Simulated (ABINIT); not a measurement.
## A GW chain in ABINIT: MgO (P6_3mc)

How does a plane-wave GW calculation on MgO (P6_3mc) run from the first input to the gap?

Method: LDA and many-body steps on it, plane waves, in ABINIT 10.8.3.

## Step 1: Starting point

Symmetry: P6_3mc, No. 186, hexagonal system. The conventional cell has a = 3.308 Å, b = 3.308 Å, c = 4.983 Å, α = 90.00°, β = 90.00°, γ = 120.00°. Mg has 4 O at 1.97 to 1.99 Å nearest. Nearest to O lie 4 Mg at 1.97 to 1.99 Å. Farther neighbours and most contacts between anions are not listed.

The cell and positions are those that the Materials Project relaxed with its own functionals (PBE, PBE+U or r2SCAN), kept fixed. This is not the form that MgO usually takes at ambient conditions.

## Step 2: Ground state

This step: ABINIT 10.8.3; DFT, LDA, plane waves, norm-conserving pseudopotentials.

The ground-state density comes first.

run.abi

```
acell 3*1.0 Angstrom
rprim 
  3.307786986490 0.000000000027 0.000000000000
  -1.653893493269 2.864627560595 0.000000000000
  0.000000000000 0.000000000000 4.982881670000
ntypat 2
znucl 12 8
natom 4
typat 1 1 2 2
xred 
  0.333333333333 0.666666666667 0.002159740000
  0.666666666667 0.333333333333 0.502159740000
  0.333333333333 0.666666666667 0.402440260000
  0.666666666667 0.333333333333 0.902440260000
pp_dirpath "pseudos"
pseudos "Mg.upf, O.upf"
ecut 38
ngkpt 6 6 4
nshiftk 1
shiftk 0 0 0
kptopt 1
chksymbreak 0
nband 22
occopt 1
tolvrs 1e-10
nstep 60
prtwf 0
indata_prefix "in"
outdata_prefix "out"
tmpdata_prefix "tmp"
```

The run is started by

```console
$ OMP_NUM_THREADS=1 mpirun -n 8 abinit run.abi > log
```

Numbers of over 12 decimals in the logs are rounded to 6 here.

Log:

```text
.Version 10.8.3 of ABINIT. v10.8.2 released Aug 2026.

 Symmetries : space group P6_3 m c (#186); Bravais hP (primitive hexag.)
================================================================================
 Values of the parameters that define the memory need of the present run
     intxc =       0    ionmov =       0      iscf =       7    lmnmax =       5
     lnmax =       5     mgfft =      54  mpssoang =       3    mqgrid =    3001
     natom =       4  nloc_mem =       1    nspden =       1   nspinor =       1
    nsppol =       1      nsym =      12    n1xccc =    2501    ntypat =       2
    occopt =       1   xclevel =       1
-    mband =          22        mffmem =           1         mkmem =           3
       mpw =        3588          nfft =       69984          nkpt =          21
================================================================================
  Rough estimation (10% accuracy) of disk space for files :
================================================================================

--------------------------------------------------------------------------------
------------- Echo of variables that govern the present computation ------------
--------------------------------------------------------------------------------
 -outvars: echo values of preprocessed input variables --------
            acell      1.8897261259E+00  1.8897261259E+00  1.8897261259E+00 Bohr

      chksymbreak           0
             ecut      3.80000000E+01 Hartree
-          fftalg         312

              ixc       -1012
              kpt      0.00000000E+00  0.00000000E+00  0.00000000E+00
                       1.66666667E-01  0.00000000E+00  0.00000000E+00
                       3.33333333E-01  0.00000000E+00  0.00000000E+00
                       5.00000000E-01  0.00000000E+00  0.00000000E+00
                       1.66666667E-01  1.66666667E-01  0.00000000E+00
                       3.33333333E-01  1.66666667E-01  0.00000000E+00
                       3.33333333E-01  3.33333333E-01  0.00000000E+00
                       0.00000000E+00  0.00000000E+00  2.50000000E-01
                       1.66666667E-01  0.00000000E+00  2.50000000E-01
   [... 10 further rows ...]
                       3.33333333E-01  1.66666667E-01  5.00000000E-01
                       3.33333333E-01  3.33333333E-01  5.00000000E-01
         kptrlatt        6    0    0      0    6    0      0    0    4
          kptrlen      3.75048689E+01
P           mkmem           3
            natom           4
            nband          22
            ngfft          36      36      54
             nkpt          21
            nstep          60
             nsym          12
           ntypat           2
              occ      2.000000  2.000000  2.000000  2.000000  2.000000  2.000000
                       2.000000  2.000000  2.000000  2.000000  2.000000  2.000000
                       2.000000  2.000000  2.000000  2.000000  0.000000  0.000000
                       0.000000  0.000000  0.000000  0.000000
            prtwf           0
            rprim      3.3077869865E+00  2.7000000000E-11  0.0000000000E+00
[...]
spgroup         186

           tolvrs      1.00000000E-10

             xred      3.3333333333E-01  6.6666666667E-01  2.1597400000E-03
[...]
znucl       12.00000    8.00000

================================================================================

 chkinp: Checking input parameters for consistency.

================================================================================
== DATASET  1 ==================================================================
-   mpi_nproc: 8, omp_nthreads: 1 (-1 if OMP is not activated)

--- !DatasetInfo
iteration_state: {dtset: 1, }
dimensions: {natom: 4, nkpt: 21, mband: 22, nsppol: 1, nspinor: 1, nspden: 1, mpw: 3588, }
cutoff_energies: {ecut:  38.0, pawecutdg:  -1.0, }
electrons: {nelect:   3.20000000E+01, charge:   0.00000000E+00, occopt:   1.00000000E+00, tsmear:   1.00000000E-02, }

 Real(R)+Recip(G) space primitive vectors, cartesian coordinates (Bohr,Bohr^-1):
 R(1)=  6.2508115  0.0000000  0.0000000  G(1)=  0.1599792  0.0923641  0.0000000
 R(2)= -3.1254057  5.4133615  0.0000000  G(2)=  0.0000000  0.1847281  0.0000000
 R(3)=  0.0000000  0.0000000  9.4162817  G(3)=  0.0000000  0.0000000  0.1061990
 Unit cell volume ucvol=  3.1862722E+02 bohr^3
 Angles (23,13,12)=  9.00000000E+01  9.00000000E+01  1.20000000E+02 degrees

 getcut: wavevector=  0.0000  0.0000  0.0000  ngfft=  36  36  54
         ecut(hartree)=     38.000   => boxcut(ratio)=   2.06660

--- Pseudopotential description ------------------------------------------------
- Mg Generated using ONCVPSP code by D. R. Hamann
- 12.00000  10.00000  180309                  znucl, zion, pspdat
12 -1012 1 -1 1510                            pspcod,pspxc,lmax,lloc,mmax
     nproj     2     2     0
  pspatm : epsatm=    9.23542517
         --- l  ekb(1:nproj) -->
[...]
pspatm: atomic psp has been read  and splines computed

- O Generated using ONCVPSP code by D. R. Hamann
-  8.00000   6.00000  201201                  znucl, zion, pspdat
12 -1012 2 -1 926                             pspcod,pspxc,lmax,lloc,mmax
     nproj     2     2     1
  pspatm : epsatm=    6.27558587
[...]
tolerances: {tolvrs: 1.00E-10, }

     iter   Etot(hartree)      deltaE(h)  residm     vres2
 ETOT  1  -151.45498936456    -1.515E+02 1.254E-01 9.328E+02
 ETOT  2  -151.41701801720     3.797E-02 1.612E-02 1.122E+03
 ETOT  3  -151.80808471028    -3.911E-01 1.018E-02 1.636E+01
 ETOT  4  -151.81308592453    -5.001E-03 1.237E-03 5.812E-01
 ETOT  5  -151.81324690512    -1.610E-04 6.108E-04 1.496E-02
 ETOT  6  -151.81324958436    -2.679E-06 2.930E-04 2.959E-03
 ETOT  7  -151.81325040815    -8.238E-07 1.851E-04 1.289E-05
 ETOT  8  -151.81325041147    -3.324E-09 8.275E-05 2.693E-07
 ETOT  9  -151.81325041156    -8.748E-11 4.780E-05 3.268E-09
 ETOT 10  -151.81325041156    -1.137E-13 2.077E-05 3.422E-10
 ETOT 11  -151.81325041156    -2.984E-12 1.161E-05 1.160E-11

 At SCF step   11       vres2   =  1.16E-11 < tolvrs=  1.00E-10 =>converged.

 Cartesian components of stress tensor (hartree/bohr^3)
  sigma(1 1)=  1.84772402E-04  sigma(3 2)=  0.00000000E+00
  sigma(2 2)=  1.84772402E-04  sigma(3 1)=  0.00000000E+00
  sigma(3 3)=  1.69018262E-04  sigma(2 1)=  2.15007664E-15

--- !ResultsGS
iteration_state: {dtset: 1, }
comment   : Summary of ground state results
lattice_vectors:
- [  6.2508115,   0.0000000,   0.0000000, ]
- [ -3.1254057,   5.4133615,   0.0000000, ]
- [  0.0000000,   0.0000000,   9.4162817, ]
lattice_lengths: [   6.25081,    6.25081,    9.41628, ]
lattice_angles: [ 90.000,  90.000, 120.000, ] # degrees, (23, 13, 12)
lattice_volume:   3.1862722E+02
convergence: {deltae: -2.984E-12, res2:  1.160E-11, residm:  1.161E-05, diffor: null, }
etotal    :  -1.51813250E+02
entropy   :   0.00000000E+00
fermie    :   7.30644150E-02
cartesian_stress_tensor: # hartree/bohr^3
- [  1.84772402E-04,   2.15007664E-15,   0.00000000E+00, ]
- [  2.15007664E-15,   1.84772402E-04,   0.00000000E+00, ]
- [  0.00000000E+00,   0.00000000E+00,   1.69018262E-04, ]
pressure_GPa:  -5.2817E+00
xred      :
- [  3.3333E-01,   6.6667E-01,   2.1597E-03, Mg]
- [  6.6667E-01,   3.3333E-01,   5.0216E-01, Mg]
- [  3.3333E-01,   6.6667E-01,   4.0244E-01,  O]
- [  6.6667E-01,   3.3333E-01,   9.0244E-01,  O]
cartesian_forces: # hartree/bohr
- [  2.01922175E-30,   4.27459347E-30,   7.36700197E-04, ]
- [ -6.73073915E-31,   2.72019584E-30,   7.36700197E-04, ]
- [ -6.73073915E-31,   2.72019584E-30,  -7.36700197E-04, ]
- [ -6.73073915E-31,  -9.71498515E-30,  -7.36700197E-04, ]
force_length_stats: {min:   7.36700197E-04, max:   7.36700197E-04, mean:   7.36700197E-04, }

 Integrated electronic density in atomic spheres:
 ------------------------------------------------
 Atom  Sphere_radius  Integrated_density
[...]
4        2.00000          6.25429356
================================================================================

 ----iterations are completed or convergence reached----

 Mean square residual over all n,k,spin=   56.544E-09; max=  11.612E-06
 reduced coordinates (array xred) for    4 atoms
       0.333333333333      0.666666666667      0.002159740000
       0.666666666667      0.333333333333      0.502159740000
       0.333333333333      0.666666666667      0.402440260000
       0.666666666667      0.333333333333      0.902440260000
 rms dE/dt=  4.0052E-03; max dE/dt=  6.9916E-03; dE/dt below (all hartree)
    1      -0.000000000000      0.000000000000     -0.006882381301
    2       0.000000000000      0.000000000000     -0.006882381301
    3       0.000000000000      0.000000000000      0.006991571830
    4       0.000000000000      0.000000000000      0.006991571830

 cartesian coordinates (angstrom) at end:
    1     -1.6e-11     1.909752     0.010762
    2      1.653893     0.954876     2.502203
    3     -1.6e-11     1.909752     2.005312
    4      1.653893     0.954876     4.496753

 cartesian forces (hartree/bohr) at end:
    1      0.000000     0.000000     0.0007367
    2     -0.000000     0.000000     0.0007367
    3     -0.000000     0.000000    -0.0007367
    4     -0.000000    -0.000000    -0.0007367
 frms,max,avg= 4.2533406E-04 7.3670020E-04   0.000E+00  0.000E+00 -5.798E-06 h/b

 cartesian forces (eV/Angstrom) at end:
    1      0.000000     0.000000     0.037883
    2     -0.000000     0.000000     0.037883
    3     -0.000000     0.000000    -0.037883
    4     -0.000000    -0.000000    -0.037883
 frms,max,avg= 2.1871557E-02 3.7882647E-02   0.000E+00  0.000E+00 -2.981E-04 e/A
 length scales=  1.889726125908  1.889726125908  1.889726125908 bohr
              =  1.000000000000  1.000000000000  1.000000000000 angstroms
 prteigrs : about to open file out_EIG
 Fermi (or HOMO) energy (hartree) =   0.07306   Average Vxc (hartree)=  -0.38801
 Eigenvalues (hartree) for nkpt=  21  k points:
 kpt#   1, nband= 22, wtk=  0.00694, kpt=  0.0000  0.0000  0.0000 (reduced coord)
  -2.53961   -2.53944   -1.34521   -1.34336   -1.34308   -1.34308   -1.34274   -1.34274
  -0.51235   -0.48025   -0.04923    0.04396    0.04396    0.05667    0.05667    0.07306
   0.19725    0.37936    0.44647    0.58291    0.58291    0.65718
 prteigrs : prtvol=0 or 1, do not print more k-points.

--- !EnergyTerms
iteration_state     : {dtset: 1, }
comment             : Components of total free energy in Hartree
kinetic             :  9.01996613008334E+01
hartree             :  4.93489115375280E+01
xc                  : -2.38160680521001E+01
Ewald energy        : -8.35302083942087E+01
psp_core            :  3.11556778602325E+00
local_psp           : -1.45291583662519E+02
non_local_psp       : -4.18395309271214E+01
total_energy        : -1.51813250411564E+02
total_energy_eV     : -4.13104899420691E+03
band_energy         : -2.80153133508003E+01

 Cartesian components of stress tensor (hartree/bohr^3)
  sigma(1 1)=  1.84772402E-04  sigma(3 2)=  0.00000000E+00
  sigma(2 2)=  1.84772402E-04  sigma(3 1)=  0.00000000E+00
  sigma(3 3)=  1.69018262E-04  sigma(2 1)=  2.15007664E-15

-Cartesian components of stress tensor (GPa)         [Pressure= -5.2817E+00 GPa]
- sigma(1 1)=  5.43619175E+00  sigma(3 2)=  0.00000000E+00
- sigma(2 2)=  5.43619174E+00  sigma(3 1)=  0.00000000E+00
- sigma(3 3)=  4.97268896E+00  sigma(2 1)=  6.32574386E-11

== END DATASET(S) ==============================================================
================================================================================

 -outvars: echo values of variables after computation  --------
           etotal     -1.5181325041E+02
            nband          22
             nkpt          21
          spgroup         186
 [... the other variables as echoed above ...]

 Calculation completed.
```

The job ended after 8.1 s (8 MPI ranks of Arm Neoverse V2, shared host; peak memory 0.57 GiB).

This step gave:

| Quantity | Value |
| --- | --- |
| total energy | -4131.0490 eV |
| gap | 3.379 eV |
| k of the valence top | 0, 0, 0 |
| k of the conduction bottom | 0, 0, 0 |
| least direct gap | 3.379 eV |
| pressure | -5.282 GPa |

The gap is direct, at Γ.

The cutoff was set for levels, not for stress, so the pressure can be off by some GPa.

(Part 1 of 3 ends here.)

[Paths, hosts, dates, memory and timing lines, banners, echoed tables and standing remarks are left out of the program output.]

[Logs are printed without paths, hosts, clocks, repeated set-up lines and the standing remarks that a program may print on its own settings, such as how far it seeks lower states.]

[Runs of the session that timed out or met a known fault of the program may be left out.]

[Hosts, paths, dates, database ids (printed as entryN), source tags and the programs' standing remarks are cut or masked in the printed files.]

[G0W0 gaps are taken among the corrected bands and points alone; a level outside them can change the order at an edge.]

[Where the unnamed code stands beside ABINIT at settings called matched, ABINIT's density can come from a denser mesh and the files from another edition; pairs whose starting gaps differed by over 0.03 eV were left out, so agreement reads better than it is.]
